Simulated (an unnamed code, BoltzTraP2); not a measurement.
# HBr: deformation potentials from strained cells

What does a small strain do to the gap and valleys of HBr? The cell was relaxed beforehand at this level; its volume lies 19.9 % under that of the starting entry.

Method: DFT LDA, scalar-relativistic, plane waves, PAW, in the unnamed code.

**1. The structure**

It takes space group Cmc2_1 (No. 36, orthorhombic). The conventional cell has a = 5.967 Å, b = 4.984 Å, c = 5.036 Å, α = 90.00°, β = 90.00°, γ = 90.00°. Nearest to H lie 1 Br at 1.52 Å. Br has 1 H at 1.52 Å nearest. Farther neighbours and most contacts between anions are not listed.

As a file:

```cif
data_structure
_symmetry_space_group_name_H-M 'P 1'
_symmetry_Int_Tables_number 1
_cell_length_a 3.8872
_cell_length_b 3.8872
_cell_length_c 5.0365
_cell_angle_alpha 90.000
_cell_angle_beta 90.000
_cell_angle_gamma 79.742
_cell_volume 74.89
loop_
_atom_site_label
_atom_site_type_symbol
_atom_site_fract_x
_atom_site_fract_y
_atom_site_fract_z
_atom_site_occupancy
H1 H 0.03319 0.96681 0.80342 1
H2 H 0.96681 0.03319 0.30342 1
Br3 Br 0.24891 0.75109 0.01758 1
Br4 Br 0.75109 0.24891 0.51758 1
```

**2. Tighter thresholds**

The runs that follow take small differences, which need a base closer to rest than an ordinary relaxation gives.

File input.yaml:

```yaml
crystal:
  lattice:
    - [2.9833871383, -2.4919280247, 0.0]
    - [2.9833871383, 2.4919280247, 0.0]
    - [0.0, 0.0, 5.0364781894]
  atoms:
    - { symbol: H, position: [0.0331880523, 0.9668119477, 0.8034208453] }
    - { symbol: H, position: [0.9668119477, 0.0331880523, 0.3034208453] }
    - { symbol: Br, position: [0.2489120594, 0.7510879406, 0.0175791547] }
    - { symbol: Br, position: [0.7510879406, 0.2489120594, 0.5175791547] }
kpoints:
  mp_grid: { grid: [6, 6, 6] }
hamiltonian:
  xc: lda
scf:
  occupations: { method: fixed }
output:
  forces: true
  stress: true
  eigenvalues: true
relax:
  adjacent_minimum: "off"
  f_tol: 0.001
  max_steps: 60
  cell: { stress_tol: 0.01 }
```

Run with:

```sh
$ dft run input.yaml --threads 2 --pin off --max-ram 5120MiB --backend cpu --events-out ev --progress --plain --runs-dir out
```

Numbers of over 12 decimals in the logs are rounded to 6 here.

The log of the run:

```text
Engine: dft, x86_64-unknown-linux-gnu
Pseudopotentials: kind: paw
Pseudopotential: H, paw, valence charge 1, recommended cutoff 420 eV (normal), H.paw
Pseudopotential: Br, paw, valence charge 7, recommended cutoff 420 eV (normal), Br.paw
Functional definition: SPW92
  exchange = slater_x
  correlation = pw_c
Crystal: 4 atoms, lattice volume = 74.886 Å³
Basis set: ecut = 420 eV, 1461 PW (Γ)
[...]
cell:  # Å, volume = 74.8650 Å³
    - [2.982190, -2.490530, 0.0]
    - [2.982190, 2.490530, 0.0]
    - [0.0, 0.0, 5.039896]
  atoms:
    - { symbol: H, position: [0.033136, 0.966864, 0.803365] }
    - { symbol: H, position: [0.966864, 0.033136, 0.303365] }
    - { symbol: Br, position: [0.248890, 0.751110, 0.017635] }
    - { symbol: Br, position: [0.751110, 0.248890, 0.517635] }
[key lines of the parts left out:]
SCF converged after 8 iterations
Free energy (F): -5419.864841 eV
Fermi energy:    1.079018 eV
P = ⅓ Tr σ = -0.0013 GPa (-0.013 kbar)
```

Wall time 8.7 s (2 threads of Intel Xeon 6975P-C (Granite Rapids), shared host); peak memory 0.42 GiB.

Little changed from the start: no atom moved by 0.005 Å and no cell edge by 0.1 %.

Numbers from this step:

| Property | Result |
| --- | --- |
| free energy | -5419.8648 eV |
| pressure | -0.001341 GPa |
| energy per atom | -1354.9662 eV |
| volume per atom | 18.72 Å³ |
| VBM k | 0, 0, 0 |
| CBM k | -0.5, -0.5, 0 |
| gap on the ground-state mesh | 4.315 eV |
| direct gap on the ground-state mesh | 4.400 eV |

**3. Effective masses**

Central differences along 13 directions give the curvature at each extremum. Two step lengths are used, which the caption names.

File input.yaml:

```yaml
crystal:
  lattice:
    - [2.9821900549, -2.4905302199, 0.0]
    - [2.9821900549, 2.4905302199, 0.0]
    - [0.0, 0.0, 5.0398964628]
  atoms:
    - { symbol: H, position: [0.033135531, 0.966864469, 0.8033649875] }
    - { symbol: H, position: [0.966864469, 0.033135531, 0.3033649875] }
    - { symbol: Br, position: [0.2488898217, 0.7511101783, 0.0176350125] }
    - { symbol: Br, position: [0.7511101783, 0.2488898217, 0.5176350125] }
kpoints:
  mp_grid: { grid: [6, 6, 6] }
hamiltonian:
  xc: lda
scf:
  occupations: { method: gaussian, width: 0.01 }
  n_extra_bands: 10
output:
  eigenvalues: true
  eigenstates:
    kpoints:
      - [-0.5, -0.5, 0.0]
      - [-0.496202958, -0.496202958, 0.0]
      - [-0.503171042, -0.496828958, 0.0]
      - [-0.5, -0.5, 0.006416995]
      - [-0.499557351, -0.495072821, 0.0]
      - [-0.495072821, -0.499557351, 0.0]
      - [-0.497315086, -0.497315086, 0.004537501]
      - [-0.497315086, -0.497315086, -0.004537501]
      [... 204 more points cut here ...]
checkpoint:
  read: start.run
  write: ck
  compress: false
  write_wavefunctions: false
  write_every: 100000
```

The log of the run:

```text
[...]
Crystal: 4 atoms, lattice volume = 74.865 Å³
Basis set: ecut = 420 eV, 1461 PW (Γ)
Bands: 18, of which v1, the nominal top of the filled ones, is band 8 counted from 1 (7 counted from 0)
Symmetry: 4 space group operations
[...]
k-points: 52 of 216 (time reversal used)
[...]
--- Band table (eV; the first three rows and the last of 52) ---
  k-point 0: bands = [... 4 lower, 0.3927, 0.5664, 0.6222, 1.0790, 5.4791, 6.1749, 6.9156, 8.4410, ... 6 higher]
  k-point 1: bands = [... 4 lower, 0.2867, 0.3464, 0.4387, 1.0338, 6.0543, 6.4448, 7.3338, 8.5920, ... 6 higher]
  k-point 2: bands = [... 4 lower, -0.2591, -0.1074, 0.5646, 0.9091, 7.2378, 7.3089, 8.2225, 9.0453, ... 6 higher]
  k-point 51: bands = [... 4 lower, -0.9336, -0.9336, -0.7165, -0.7165, 7.6779, 7.6779, 9.4295, 9.4295, ... 6 higher]
[key lines of the parts left out:]
SCF converged after 7 iterations
Free energy (F): -5419.864841 eV
Fermi energy:    3.236642 eV
```

It took 8.4 s on 2 threads; peak memory 0.43 GiB.

This step gave:

- gap: 4.315 eV
- least direct gap at the extrema: 4.400 eV

Principal masses from central differences at 0.008 and 0.03 1/Å; none where several bands meet, where no mass tensor could be fitted or where the gap at the point is too small for a parabola. Band extrema:

```tsv
band	point	k1	k2	k3	valleys in the zone	degeneracy	E - E_VBM (eV)	direct gap there (eV)	m1 (m_e)	m2 (m_e)	m3 (m_e)	DOS mass of one valley (m_e)	conductivity mass (m_e)	non-parabolicity (1/eV)
conduction	Y	-0.5	-0.5	0	1	1	4.315	5.063	0.361	0.521	3.8	0.893	0.605	-
conduction	Γ	0	0	0	1	1	4.4	4.4	0.267	0.287	0.426	0.32	0.313	-
valence	Γ	0	0	0	1	1	0	4.4	0.363	3.62	3.68	1.69	0.907	-
valence	R	0	-0.5	-0.5	2	2	-0.394	5.462	-	-	-	-	-	-
```

The refined gap is 4.315 eV, within a few meV of the value on the ground-state mesh.

**4. Strained cell: uniform, +0.5 %**

Uniform scaling of the cell gives the volume potentials and the stiffness against it.

The cell differs from the one that the last finished run ended in (a 3.885 → 3.905 Å, b 3.885 → 3.905 Å, c 5.040 → 5.065 Å).

File input.yaml:

```yaml
crystal:
  lattice:
    - [2.9971010051, -2.502982871, 0.0]
    - [2.9971010051, 2.502982871, 0.0]
    - [0.0, 0.0, 5.0650959451]
  atoms:
    - { symbol: H, position: [0.033135531, 0.966864469, 0.8033649875] }
    - { symbol: H, position: [0.966864469, 0.033135531, 0.3033649875] }
    - { symbol: Br, position: [0.2488898217, 0.7511101783, 0.0176350125] }
    - { symbol: Br, position: [0.7511101783, 0.2488898217, 0.5176350125] }
kpoints:
  mp_grid: { grid: [6, 6, 4] }
hamiltonian:
  xc: lda
scf:
  occupations: { method: gaussian, width: 0.01 }
  n_extra_bands: 7
output:
  forces: true
  stress: true
  eigenvalues: true
  eigenstates: { kpoints: [[0.5, 0.5, 0.0], [0.0, 0.0, 0.0], [0.0, 0.0, 0.0]] }
  write_potential: true
  volumetric_format: npy
relax:
  adjacent_minimum: "off"
  f_tol: 0.002
  max_steps: 30
```

The log of the run:

```text
[...]
--- Relaxed structure (5 steps of the walk, 5 accepted, 0 SCFs on fresh bases) ---
  F+E_penalty+E_count = -5419.86422954 eV   max|allowed force component| = 9.796e-4 eV/Å
  atoms:
    - { symbol: H, position: [0.033439, 0.966561, 0.803819] }
    - { symbol: H, position: [0.966561, 0.033439, 0.303819] }
    - { symbol: Br, position: [0.247434, 0.752566, 0.017181] }
    - { symbol: Br, position: [0.752566, 0.247434, 0.517181] }
[key lines of the parts left out:]
SCF converged after 6 iterations
Free energy (F): -5419.864230 eV
Fermi energy:    3.124315 eV
P = ⅓ Tr σ = -0.1694 GPa (-1.694 kbar)
```

Wall time 7.8 s (2 threads); peak memory 0.42 GiB; 15 s of CPU time.

Step by step:

```tsv
step	energy less that of the first step (eV)	largest force component (eV/Å)
1	0.0000	0.1230
2	-0.0009	0.0412
3	-0.0012	0.0148
4	-0.0013	0.0015
5	-0.0013	0.0010
```

Forces are held to the 4 operations that the run works with; a distortion that breaks them can't arise in this run.

The relaxed structure:

```xyz
4
Lattice="2.9971 -2.5030 0.0000 2.9971 2.5030 0.0000 0.0000 0.0000 5.0651" Properties=species:S:1:pos:R:3 pbc="T T T"
H     2.9971    2.3356    4.0714
H     2.9971   -2.3356    1.5389
Br    2.9971    1.2643    0.0870
Br    2.9971   -1.2643    2.6196
```

A gap read on the k-mesh alone can miss the band edges.

From the run's Fermi level; bands 1 to 8 are filled. Levels at the listed points:

```tsv
k1	k2	k3	band 6 (eV)	band 7 (eV)	band 8 (eV)	band 9 (eV)	band 10 (eV)	band 11 (eV)
0.5	0.5	0	-3.276	-3.175	-2.917	2.195	2.461	3.713
0	0	0	-2.707	-2.651	-2.195	2.199	2.954	3.696
0	0	0	-2.707	-2.651	-2.195	2.199	2.954	3.696
```

The pressure is -0.17 GPa.

**5. Strained cell: uniform, -0.5 %**

The opposite sign, so that central differences cancel the even orders.

The cell differs from the one that the last finished run ended in (a 3.905 → 3.866 Å, b 3.905 → 3.866 Å, c 5.065 → 5.015 Å).

input.yaml: that of step 4 with these lines changed.

```diff
@@ -2,5 +2,5 @@
   lattice:
-    - [2.9971010051, -2.502982871, 0.0]
-    - [2.9971010051, 2.502982871, 0.0]
-    - [0.0, 0.0, 5.0650959451]
+    - [2.9672791046, -2.4780775688, 0.0]
+    - [2.9672791046, 2.4780775688, 0.0]
+    - [0.0, 0.0, 5.0146969805]
   atoms:
```

The log of the run:

```text
[...]
Crystal: 4 atoms, lattice volume = 73.748 Å³
Basis set: ecut = 420 eV, 1457 PW (Γ)
Bands: 15, of which v1, the nominal top of the filled ones, is band 8 counted from 1 (7 counted from 0)
Symmetry: 4 space group operations
[...]
k-points: 39 of 144 (time reversal used)
[...]
--- Relaxed structure (5 steps of the walk, 5 accepted, 0 SCFs on fresh bases) ---
  F+E_penalty+E_count = -5419.86424211 eV   max|allowed force component| = 9.895e-5 eV/Å
  atoms:
    - { symbol: H, position: [0.032595, 0.967405, 0.802922] }
    - { symbol: H, position: [0.967405, 0.032595, 0.302922] }
    - { symbol: Br, position: [0.250269, 0.749731, 0.018078] }
    - { symbol: Br, position: [0.749731, 0.250269, 0.518078] }
[key lines of the parts left out:]
SCF converged after 6 iterations
Free energy (F): -5419.864242 eV
Fermi energy:    3.351628 eV
P = ⅓ Tr σ = 0.1819 GPa (1.819 kbar)
```

Run time: 7.5 s. Hardware: 2 threads; peak memory 0.41 GiB.

The steps of the relaxation:

```tsv
step	energy less that of the first step (eV)	largest force component (eV/Å)
1	0.0000	0.1278
2	-0.0010	0.0353
3	-0.0012	0.0162
4	-0.0013	0.0046
5	-0.0014	0.0001
```

The run keeps the 4 symmetry operations that it works with, so distortions that break them were not tested.

The relaxed structure:

```xyz
4
Lattice="2.9673 -2.4781 0.0000 2.9673 2.4781 0.0000 0.0000 0.0000 5.0147" Properties=species:S:1:pos:R:3 pbc="T T T"
H     2.9673    2.3165    4.0264
H     2.9673   -2.3165    1.5191
Br    2.9673    1.2377    0.0907
Br    2.9673   -1.2377    2.5980
```

From the run's Fermi level; bands 1 to 8 are filled. Levels at the listed points:

```tsv
k1	k2	k3	band 6 (eV)	band 7 (eV)	band 8 (eV)	band 9 (eV)	band 10 (eV)	band 11 (eV)
0.5	0.5	0	-3.235	-3.14	-2.894	2.12	2.465	3.671
0	0	0	-2.633	-2.576	-2.12	2.288	2.922	3.66
0	0	0	-2.633	-2.576	-2.12	2.288	2.922	3.66
```

The pressure is 0.18 GPa.

First to last step the energy falls by 0.001 eV; the largest move, 0.007 Å, is that of Br4 and 1 other atom alike.

**6. Strained cell: along x, +0.5 %**

A stretch along x gives the potentials and stresses for that axis.

The cell differs from the one that the last finished run ended in (a 3.866 → 3.897 Å, b 3.866 → 3.897 Å, c 5.015 → 5.040 Å, γ 79.7 → 79.5°).

input.yaml: that of step 5 with these lines changed.

```diff
@@ -2,5 +2,5 @@
   lattice:
-    - [2.9672791046, -2.4780775688, 0.0]
-    - [2.9672791046, 2.4780775688, 0.0]
-    - [0.0, 0.0, 5.0146969805]
+    - [2.9971010051, -2.4905302199, 0.0]
+    - [2.9971010051, 2.4905302199, 0.0]
+    - [0.0, 0.0, 5.0398964628]
   atoms:
```

The log of the run:

```text
[...]
Crystal: 4 atoms, lattice volume = 75.239 Å³
Basis set: ecut = 420 eV, 1487 PW (Γ)
Bands: 15, of which v1, the nominal top of the filled ones, is band 8 counted from 1 (7 counted from 0)
Symmetry: 4 space group operations
[...]
k-points: 39 of 144 (time reversal used)
[...]
--- Relaxed structure (2 steps of the walk, 2 accepted, 0 SCFs on fresh bases) ---
  F+E_penalty+E_count = -5419.86476837 eV   max|allowed force component| = 1.194e-3 eV/Å
  atoms:
    - { symbol: H, position: [0.033136, 0.966864, 0.8033649875] }
    - { symbol: H, position: [0.966864, 0.033136, 0.3033649875] }
    - { symbol: Br, position: [0.248890, 0.7511101783, 0.0176350125] }
    - { symbol: Br, position: [0.7511101783, 0.248890, 0.517635] }
[key lines of the parts left out:]
SCF converged after 6 iterations
Free energy (F): -5419.864768 eV
Fermi energy:    3.191349 eV
P = ⅓ Tr σ = -0.0411 GPa (-0.411 kbar)
```

Wall time 3.4 s (2 threads); peak memory 0.41 GiB.

Hardly anything moved in the relaxation; the energy changed by under 0.2 meV an atom.

From the run's Fermi level; bands 1 to 8 are filled. Levels at the listed points:

```tsv
k1	k2	k3	band 6 (eV)	band 7 (eV)	band 8 (eV)	band 9 (eV)	band 10 (eV)	band 11 (eV)
0.5	0.5	0	-3.242	-3.144	-2.897	2.173	2.477	3.7
0	0	0	-2.671	-2.617	-2.173	2.239	2.934	3.687
0	0	0	-2.671	-2.617	-2.173	2.239	2.934	3.687
```

**7. Strained cell: along x, -0.5 %**

The same strain reversed: the difference of the two runs gives the linear term.

The cell differs from the one that the last finished run ended in (a 3.897 → 3.874 Å, b 3.897 → 3.874 Å, γ 79.5 → 80.0°).

input.yaml: that of step 6 with these lines changed.

```diff
@@ -2,4 +2,4 @@
   lattice:
-    - [2.9971010051, -2.4905302199, 0.0]
-    - [2.9971010051, 2.4905302199, 0.0]
+    - [2.9672791046, -2.4905302199, 0.0]
+    - [2.9672791046, 2.4905302199, 0.0]
     - [0.0, 0.0, 5.0398964628]
```

The log of the run:

```text
[...]
Crystal: 4 atoms, lattice volume = 74.491 Å³
Basis set: ecut = 420 eV, 1457 PW (Γ)
Bands: 15, of which v1, the nominal top of the filled ones, is band 8 counted from 1 (7 counted from 0)
Symmetry: 4 space group operations
[...]
k-points: 39 of 144 (time reversal used)
[...]
--- Relaxed structure (1 steps of the walk, 1 accepted, 0 SCFs on fresh bases) ---
  F+E_penalty+E_count = -5419.86476649 eV   max|allowed force component| = 1.085e-3 eV/Å
  atoms:
    - { symbol: H, position: [0.033136, 0.966864, 0.803365] }
    - { symbol: H, position: [0.966864, 0.033136, 0.303365] }
    - { symbol: Br, position: [0.2488898217, 0.7511101783, 0.0176350125] }
    - { symbol: Br, position: [0.7511101783, 0.2488898217, 0.5176350125] }
[key lines of the parts left out:]
SCF converged after 6 iterations
Free energy (F): -5419.864766 eV
Fermi energy:    3.282233 eV
P = ⅓ Tr σ = 0.0404 GPa (0.404 kbar)
```

Wall time 2 s (2 threads); peak memory 0.41 GiB; 3.8 s of CPU time.

Hardly anything moved in the relaxation; the energy changed by under 0.2 meV an atom.

From the run's Fermi level; bands 1 to 8 are filled. Levels at the listed points:

```tsv
k1	k2	k3	band 6 (eV)	band 7 (eV)	band 8 (eV)	band 9 (eV)	band 10 (eV)	band 11 (eV)
0.5	0.5	0	-3.271	-3.17	-2.914	2.142	2.45	3.683
0	0	0	-2.669	-2.611	-2.142	2.246	2.943	3.671
0	0	0	-2.669	-2.611	-2.142	2.246	2.943	3.671
```

**8. Strained cell: along y, +0.5 %**

A stretch along y gives the potentials and stresses for that axis.

The cell differs from the one that the last finished run ended in (a 3.874 → 3.893 Å, b 3.874 → 3.893 Å).

input.yaml: that of step 7 with these lines changed.

```diff
@@ -2,4 +2,4 @@
   lattice:
-    - [2.9672791046, -2.4905302199, 0.0]
-    - [2.9672791046, 2.4905302199, 0.0]
+    - [2.9821900549, -2.502982871, 0.0]
+    - [2.9821900549, 2.502982871, 0.0]
     - [0.0, 0.0, 5.0398964628]
```

The log of the run:

```text
[...]
Crystal: 4 atoms, lattice volume = 75.239 Å³
Basis set: ecut = 420 eV, 1477 PW (Γ)
Bands: 15, of which v1, the nominal top of the filled ones, is band 8 counted from 1 (7 counted from 0)
Symmetry: 4 space group operations
[...]
k-points: 39 of 144 (time reversal used)
[...]
--- Relaxed structure (4 steps of the walk, 4 accepted, 0 SCFs on fresh bases) ---
  F+E_penalty+E_count = -5419.86473046 eV   max|allowed force component| = 8.382e-4 eV/Å
  atoms:
    - { symbol: H, position: [0.033120, 0.966880, 0.803506] }
    - { symbol: H, position: [0.966880, 0.033120, 0.303506] }
    - { symbol: Br, position: [0.247941, 0.752059, 0.017494] }
    - { symbol: Br, position: [0.752059, 0.247941, 0.517494] }
[key lines of the parts left out:]
SCF converged after 6 iterations
Free energy (F): -5419.864730 eV
Fermi energy:    3.202145 eV
P = ⅓ Tr σ = -0.0587 GPa (-0.587 kbar)
```

It took 7 s on 2 threads; peak memory 0.41 GiB; 13 s of CPU time.

From the run's Fermi level; bands 1 to 8 are filled. Levels at the listed points:

```tsv
k1	k2	k3	band 6 (eV)	band 7 (eV)	band 8 (eV)	band 9 (eV)	band 10 (eV)	band 11 (eV)
0.5	0.5	0	-3.276	-3.168	-2.902	2.169	2.46	3.701
0	0	0	-2.688	-2.631	-2.169	2.226	2.944	3.681
0	0	0	-2.688	-2.631	-2.169	2.226	2.944	3.681
```

**9. Strained cell: along y, -0.5 %**

The opposite sign, so that central differences cancel the even orders.

The cell differs from the one that the last finished run ended in (a 3.893 → 3.877 Å, b 3.893 → 3.877 Å, γ 80.0 → 79.5°).

input.yaml: that of step 8 with these lines changed.

```diff
@@ -2,4 +2,4 @@
   lattice:
-    - [2.9821900549, -2.502982871, 0.0]
-    - [2.9821900549, 2.502982871, 0.0]
+    - [2.9821900549, -2.4780775688, 0.0]
+    - [2.9821900549, 2.4780775688, 0.0]
     - [0.0, 0.0, 5.0398964628]
```

The log of the run:

```text
[...]
Crystal: 4 atoms, lattice volume = 74.491 Å³
Basis set: ecut = 420 eV, 1461 PW (Γ)
Bands: 15, of which v1, the nominal top of the filled ones, is band 8 counted from 1 (7 counted from 0)
Symmetry: 4 space group operations
[...]
k-points: 39 of 144 (time reversal used)
[...]
--- Relaxed structure (5 steps of the walk, 5 accepted, 0 SCFs on fresh bases) ---
  F+E_penalty+E_count = -5419.86475411 eV   max|allowed force component| = 2.419e-4 eV/Å
  atoms:
    - { symbol: H, position: [0.033031, 0.966969, 0.803269] }
    - { symbol: H, position: [0.966969, 0.033031, 0.303269] }
    - { symbol: Br, position: [0.249824, 0.750176, 0.017731] }
    - { symbol: Br, position: [0.750176, 0.249824, 0.517731] }
[key lines of the parts left out:]
SCF converged after 6 iterations
Free energy (F): -5419.864754 eV
Fermi energy:    3.271651 eV
P = ⅓ Tr σ = 0.0600 GPa (0.600 kbar)
```

Run time: 7.3 s. Hardware: 2 threads; peak memory 0.41 GiB; 14 s of CPU time.

From the run's Fermi level; bands 1 to 8 are filled. Levels at the listed points:

```tsv
k1	k2	k3	band 6 (eV)	band 7 (eV)	band 8 (eV)	band 9 (eV)	band 10 (eV)	band 11 (eV)
0.5	0.5	0	-3.235	-3.146	-2.91	2.147	2.466	3.683
0	0	0	-2.653	-2.597	-2.147	2.259	2.933	3.676
0	0	0	-2.653	-2.597	-2.147	2.259	2.933	3.676
```

(Part 1 of 2 ends here.)

[Launcher and loader lines and one remark on files are left out of these logs.]

[Logs are printed without paths, hosts, clocks, repeated set-up lines and the standing remarks that a program may print on its own settings, such as how far it seeks lower states.]

[Hosts, paths, dates, database ids (printed as entryN), source tags and the programs' standing remarks are cut or masked in the printed files.]
